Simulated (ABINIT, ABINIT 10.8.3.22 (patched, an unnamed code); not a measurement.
## Quasiparticle gap of BAs (F-43m) in ABINIT

Wanted: ground state, empty states, screening and self-energy for BAs (F-43m).

Main program and level: ABINIT 10.8.3.22 (patched build); LDA and many-body steps on it, plane waves.

**Experimental background.**

- Gap 2.02 eV: indirect gap from square root of absorption coefficient, average of three samples; transmission and reflection spectroscopy; 300 K; bulk crystal (CVT-grown platelets about 10 um thick) (“Optical properties of cubic boron arsenide”, 2019, arxiv:1911.04914).

- Gap 4.12 eV: direct gap from square of absorption coefficient, average of two samples; spectroscopic ellipsometry; 300 K; bulk crystal (CVT-grown opaque bulk crystals) (“Optical properties of cubic boron arsenide”, 2019, arxiv:1911.04914).

- Gap 1.82 eV: indirect optical gap from absorption edge; UV-visible absorption; 300 K; bulk crystal (single crystal grown by chemical vapor transport) (“Basic Physical Properties of Cubic Boron Arsenide”, 2019, arxiv:1911.11281).

Most raw output is cut from this account.

**1. Set-up**

Symmetry: F-43m, No. 216, cubic system. Conventional cell: a = 4.777 Å, b = 4.777 Å, c = 4.777 Å, α = 90.00°, β = 90.00°, γ = 90.00°. Nearest to B lie 4 As at 2.07 Å. Nearest to As lie 4 B at 2.07 Å. Farther neighbours are not listed.

The cell and positions come from the Crystallography Open Database and are kept as given unless a step says otherwise.

**2. Ground state**

This step: ABINIT 10.8.3.22 (patched build); DFT, LDA, plane waves, norm-conserving pseudopotentials.

The ground-state density comes first.

Input file run.abi:

```
acell 3*1.0 Angstrom
rprim 
  -0.000000000000 2.388500000000 2.388500000000
  2.388500000000 -0.000000000000 2.388500000000
  2.388500000000 2.388500000000 -0.000000000000
ntypat 2
znucl 5 33
natom 2
typat 1 2
xred 
  0.000000000000 0.000000000000 0.000000000000
  0.250000000000 0.250000000000 0.250000000000
pp_dirpath "pseudos"
pseudos "B.upf, As.upf"
ecut 34
ngkpt 8 8 8
nshiftk 1
shiftk 0 0 0
kptopt 1
chksymbreak 0
nband 14
occopt 1
tolvrs 1e-10
nstep 60
prtwf 0
optforces 0
optstress 0
indata_prefix "in"
outdata_prefix "out"
tmpdata_prefix "tmp"
```

Command:

```bash
abinit run.abi > log
```

The job ended after 22 s (1 MPI rank of Arm Neoverse V1, shared host; peak memory 0.07 GiB).

Numbers from this step:

```
total energy               : -2964.0576 eV
gap                        : 1.158 eV
k of the valence top       : 0, 0, 0
k of the conduction bottom : 0.375, 0.375, 0
least direct gap           : 3.265 eV
```

The gap is indirect, with the least direct gap 2.11 eV higher.

**3. Bands along the symmetry lines**

The cheap functional maps the bands first; the places of the edges decide which points the dearer methods must see.

Input file run.abi:

```
acell 3*1.0 Angstrom
rprim 
  -0.000000000000 2.388500000000 2.388500000000
  2.388500000000 -0.000000000000 2.388500000000
  2.388500000000 2.388500000000 -0.000000000000
ntypat 2
znucl 5 33
natom 2
typat 1 2
xred 
  0.000000000000 0.000000000000 0.000000000000
  0.250000000000 0.250000000000 0.250000000000
pp_dirpath "pseudos"
pseudos "B.upf, As.upf"
ecut 34
iscf -2
irdden 1
kptopt 0
nkpt 50
kpt 
  0.00000000 0.00000000 0.00000000
  -0.06250000 -0.06250000 0.00000000
  -0.12500000 -0.12500000 0.00000000
  -0.18750000 -0.18750000 0.00000000
  -0.25000000 -0.25000000 0.00000000
  -0.31250000 -0.31250000 0.00000000
  -0.37500000 -0.37500000 0.00000000
  -0.43750000 -0.43750000 0.00000000
  -0.50000000 -0.50000000 0.00000000
  -0.48437500 -0.48437500 0.03125000
  -0.46875000 -0.46875000 0.06250000
  -0.45312500 -0.45312500 0.09375000
  -0.43750000 -0.43750000 0.12500000
  -0.42187500 -0.42187500 0.15625000
  -0.40625000 -0.40625000 0.18750000
  -0.39062500 -0.39062500 0.21875000
  -0.37500000 -0.37500000 0.25000000
  -0.37500000 0.00000000 0.37500000
  -0.32812500 0.00000000 0.32812500
  -0.28125000 0.00000000 0.28125000
  -0.23437500 0.00000000 0.23437500
  -0.18750000 0.00000000 0.18750000
  -0.14062500 0.00000000 0.14062500
  -0.09375000 0.00000000 0.09375000
  -0.04687500 0.00000000 0.04687500
  0.00000000 0.00000000 0.00000000
  0.00000000 0.00000000 0.06250000
  0.00000000 0.00000000 0.12500000
  0.00000000 0.00000000 0.18750000
  0.00000000 0.00000000 0.25000000
  0.00000000 0.00000000 0.31250000
  0.00000000 0.00000000 0.37500000
  0.00000000 0.00000000 0.43750000
  -0.00000000 -0.00000000 0.50000000
  -0.06250000 -0.03125000 0.46875000
  -0.12500000 -0.06250000 0.43750000
  -0.18750000 -0.09375000 0.40625000
  -0.25000000 -0.12500000 0.37500000
  -0.31250000 -0.15625000 0.34375000
  -0.37500000 -0.18750000 0.31250000
  -0.43750000 -0.21875000 0.28125000
  -0.50000000 -0.25000000 0.25000000
  -0.50000000 -0.28125000 0.21875000
  -0.50000000 -0.31250000 0.18750000
  -0.50000000 -0.34375000 0.15625000
  -0.50000000 -0.37500000 0.12500000
  -0.50000000 -0.40625000 0.09375000
  -0.50000000 -0.43750000 0.06250000
  -0.50000000 -0.46875000 0.03125000
  -0.50000000 -0.50000000 0.00000000
istwfk *1
nband 16
nbdbuf 2
tolwfr 1e-08
nstep 40
prtwf 0
prtvol 0
indata_prefix "in"
outdata_prefix "out"
tmpdata_prefix "tmp"
```

Command:

```bash
abinit run.abi > log
```

Wall time 21 s (1 MPI rank); peak memory 0.08 GiB.

This step gave:

| Item | Value |
| --- | --- |
| gap | 1.158 eV |
| k of the valence top | 0, 0, 0 |
| k of the conduction bottom | -0.375, -0.375, 0 |
| least direct gap | 3.265 eV |

The gap is 1.158 eV, as in the run before at this level.

The electronic bands at the labelled points (eV, zero at the top of the highest filled band):

```tsv
point	band 6	band 7	band 8	band 9	band 10	band 11	band 12	band 13
Γ	-15.39	0.00	0.00	0.00	3.26	3.26	3.26	4.65
halfway	-14.06	-4.07	-2.70	-2.70	1.63	4.49	7.36	7.36
X	-11.28	-8.42	-4.07	-4.07	1.35	1.45	11.26	11.26
halfway	-11.25	-8.30	-4.91	-3.92	1.56	2.76	10.61	10.69
U	-11.32	-8.03	-5.96	-3.48	2.01	5.50	9.17	9.67
jump to K	-11.32	-8.03	-5.96	-3.48	2.01	5.50	9.17	9.67
halfway	-13.92	-5.11	-3.78	-1.13	3.95	4.89	5.75	6.93
Γ	-15.39	0.00	0.00	0.00	3.26	3.26	3.26	4.65
halfway	-14.40	-4.92	-1.14	-1.14	3.04	4.64	4.64	7.82
L	-12.55	-8.74	-1.81	-1.81	2.68	4.78	4.78	8.75
halfway	-11.99	-8.23	-4.54	-3.07	3.93	4.75	7.42	8.98
W	-11.12	-7.93	-5.49	-5.20	5.22	5.87	6.72	7.06
halfway	-11.21	-8.21	-4.81	-4.70	2.89	2.92	9.65	9.89
X	-11.28	-8.42	-4.07	-4.07	1.35	1.45	11.26	11.26
```

**4. Empty states on the mesh, 4×4×4 mesh, 37 bands**

The sums over transitions need many empty states on a uniform mesh; this step solves for them.

Input file run.abi:

```
acell 3*1.0 Angstrom
rprim 
  -0.000000000000 2.388500000000 2.388500000000
  2.388500000000 -0.000000000000 2.388500000000
  2.388500000000 2.388500000000 -0.000000000000
ntypat 2
znucl 5 33
natom 2
typat 1 2
xred 
  0.000000000000 0.000000000000 0.000000000000
  0.250000000000 0.250000000000 0.250000000000
pp_dirpath "pseudos"
pseudos "B.upf, As.upf"
ecut 34
ngkpt 4 4 4
nshiftk 1
shiftk 0 0 0
kptopt 1
chksymbreak 0
iscf -2
irdden 1
istwfk *1
nband 37
nbdbuf 4
tolwfr 1e-09
nstep 60
prtvol 0
indata_prefix "in"
outdata_prefix "out"
tmpdata_prefix "tmp"
```

Command:

```bash
abinit run.abi > log
```

It took 10 s on 1 MPI rank; peak memory 0.06 GiB.

Numbers from this step:

```
gap                                                           : 1.352 eV
k of the valence top                                          : 0, 0, 0
k of the conduction bottom                                    : 0.5, 0.5, 0
least direct gap                                              : 3.265 eV
k points computed                                             : 8
lowest point of the top converged band, above the valence top : 37.93 eV
```

On this mesh the gap is 1.352 eV. The earlier step found 1.158 eV, so this mesh misses an edge.

**5. Screening, 4×4×4 mesh, 33 bands, screening to 119.7 eV**

The RPA dielectric matrix is built and inverted for each q.

This step: RPA screening on LDA, plane waves, norm-conserving pseudopotentials.

Changes to run.abi since step 4:

```diff
@@ -20,10 +20,11 @@
 chksymbreak 0
-iscf -2
-irdden 1
 istwfk *1
-nband 37
-nbdbuf 4
-tolwfr 1e-09
-nstep 60
-prtvol 0
+occopt 1
+irdwfk 1
+optdriver 3
+nband 33
+ecuteps 4.4
+inclvkb 2
+awtr 1
+symchi 1
 indata_prefix "in"
```

Command:

```bash
abinit run.abi > log
```

It took 9 s on 1 MPI rank; peak memory 0.12 GiB.

This step gave:

```
ε∞ with local fields, on this mesh, along the program's q direction : 14.10
the same without local fields                                       : 15.46
plasma frequency                                                    : 30.18 eV
plane waves in the screening matrix                                 : 65
```

Local fields lower ε∞ by 9 %. On a Γ-centred mesh this coarse the value itself is usually too large, while a short band sum pulls it down.

**6. Self-energy, 4×4×4 mesh, 33 bands, screening to 119.7 eV**

The self-energy is evaluated for the states that the input lists, and the levels follow from it, in one-shot runs by the linearised quasiparticle equation.

This step: G0W0 on LDA, plane waves, norm-conserving pseudopotentials.

Changes to run.abi since step 5:

```diff
@@ -23,8 +23,17 @@
 irdwfk 1
-optdriver 3
+optdriver 4
 nband 33
+gwcalctyp 0
+ecutsigx 34
+symsigma 1
+nkptgw 2
+kptgw 
+  0.0000000000 0.0000000000 0.0000000000
+  0.5000000000 0.5000000000 0.0000000000
+bdgw 
+  7 12
+  8 11
 ecuteps 4.4
-inclvkb 2
-awtr 1
-symchi 1
+irdscr 1
+ppmodel 1
 indata_prefix "in"
```

Command:

```bash
abinit run.abi > log
```

Elapsed: 3.5 s, on 1 MPI rank; peak memory 0.14 GiB.

Numbers from this step:

| Property | Result |
| --- | --- |
| G0W0 gap on the points computed | 2.238 eV |
| starting gap on the mesh | 1.352 eV |
| k of the valence top | 0, 0, 0 |
| k of the conduction bottom | 0.5, 0.5, 0 |
| Z at the valence top | 0.807 |
| Z at the conduction bottom | 0.82 |
| least direct G0W0 gap on the computed points | 4.091 eV |

The gap on the mesh goes from 1.35 eV to 2.24 eV, a correction of +0.89 eV. The start differs from the 1.16 eV found before because the two sample other k points.

Limits: finite bands, cutoff and mesh; exchange with frozen shells missing; no spin-orbit coupling; coarse k mesh. v1 is the top filled band, c1 the lowest empty one. Levels before and after the correction, in eV, zero at the valence-band top of each column:

```tsv
	conduction bottom	valence top
Kohn-Sham	1.35	0.00
G0W0	2.24	0.00
```

```tsv
	level	energy (eV)
Kohn-Sham	Γ v3-v1	0.000
Kohn-Sham	Γ c1-c3	3.265
Kohn-Sham	(0.5 0.5 0) v2-v1	-4.069
Kohn-Sham	(0.5 0.5 0) c1	1.352
Kohn-Sham	(0.5 0.5 0) c2	1.449
G0W0	Γ v3-v1	0.000
G0W0	Γ c1-c3	4.091
G0W0	(0.5 0.5 0) v2-v1	-4.401
G0W0	(0.5 0.5 0) c1	2.238
G0W0	(0.5 0.5 0) c2	2.251
```

**7. Where the time went**

Times are wall times on 1 MPI rank of Arm Neoverse V1, shared host, good to a factor of about two.

```tsv
step	time	share	memory (GiB)
ground state	22 s	33 %	0.07
bands along the symmetry lines	21 s	32 %	0.08
empty states on the mesh	10 s	16 %	0.06
screening	9 s	14 %	0.12
self-energy	3.5 s	5 %	0.14
```

**8. Results**

```
LDA gap                              : 1.16 eV, indirect
G0W0 gap on the mesh                 : 2.24 eV
G0W0 gap over the zone (rigid shift) : 2.04 eV
GW settings                          : 4×4×4 mesh, 33 bands, screening to 119.7 eV, Godby-Needs plasmon pole
known limits                         : not at the basis limit; exchange with frozen shells missing; no spin-orbit coupling; coarse k mesh
```

What this shows: G0W0 moves the gap on the mesh from 1.35 eV to 2.24 eV (+0.89 eV), with Z of 0.81 and 0.82 at the edges. The mesh misses the band edges by 0.19 eV in all; a rigid shift gives 2.04 eV for the zone. Local fields lower the RPA ε∞ on this mesh from 15.46 to 14.10; a Γ-centred mesh this coarse tends to raise both, most where the direct gap is narrow, while a short band sum lowers them. Only 2 of the mesh's irreducible points were corrected, so a valley elsewhere could overtake. Against experiment, by G0W0@LDA: the gap of 2.04 eV lies +0.02 eV from the measured 2.02 eV (indirect, 300 K, 2019); the direct gap of 4.09 eV lies −0.03 eV from the measured 4.12 eV (direct, 300 K, 2019); the gap of 2.04 eV lies +0.22 eV from the measured 1.82 eV (indirect, 300 K, 2019). An exciton line or allowed optical edge lies below the quasiparticle gap by the binding energy; a forbidden edge can push the onset above it. The calculation has static nuclei and no excitons; a measured gap holds zero-point and thermal motion, which mostly lowers it. Bands and cutoff are finite, so the gap is not at the basis limit. The miss can reach some tenths of an eV and take either sign; the mesh is an error of its own. In the G0W0 run levels were corrected at 2 k points alone, so a gap called «on the mesh» is the least over those, and an edge elsewhere would be missed. A denser mesh or path gives a starting gap of 1.16 eV: the GW mesh misses a band edge, so its gaps are not the fundamental one. The 4×4×4 mesh is coarse for this cell, which bears on the long-range parts of exchange and screening. The norm-conserving file of at least one element keeps a d shell over frozen s and p shells of the same row. Exchange with those shells is missing from the self-energy, an error of 0.3 to 0.9 eV in cases checked, whose sign depends on which edge lies on those atoms. The many-body steps are scalar-relativistic: spin-orbit coupling is not in them.

[Paths, hosts, dates, memory and timing lines, banners, echoed tables and standing remarks are left out of the program output.]

[Logs are printed without paths, hosts, clocks, repeated set-up lines and the standing remarks that a program may print on its own settings, such as how far it seeks lower states.]

[Runs of the session that timed out or met a known fault of the program may be left out.]

[Hosts, paths, dates, database ids (printed as entryN), source tags and the programs' standing remarks are cut or masked in the printed files.]

[G0W0 gaps are taken among the corrected bands and points alone; a level outside them can change the order at an edge.]

[Where the unnamed code stands beside ABINIT at settings called matched, ABINIT's density can come from a denser mesh and the files from another edition; pairs whose starting gaps differed by over 0.03 eV were left out, so agreement reads better than it is.]
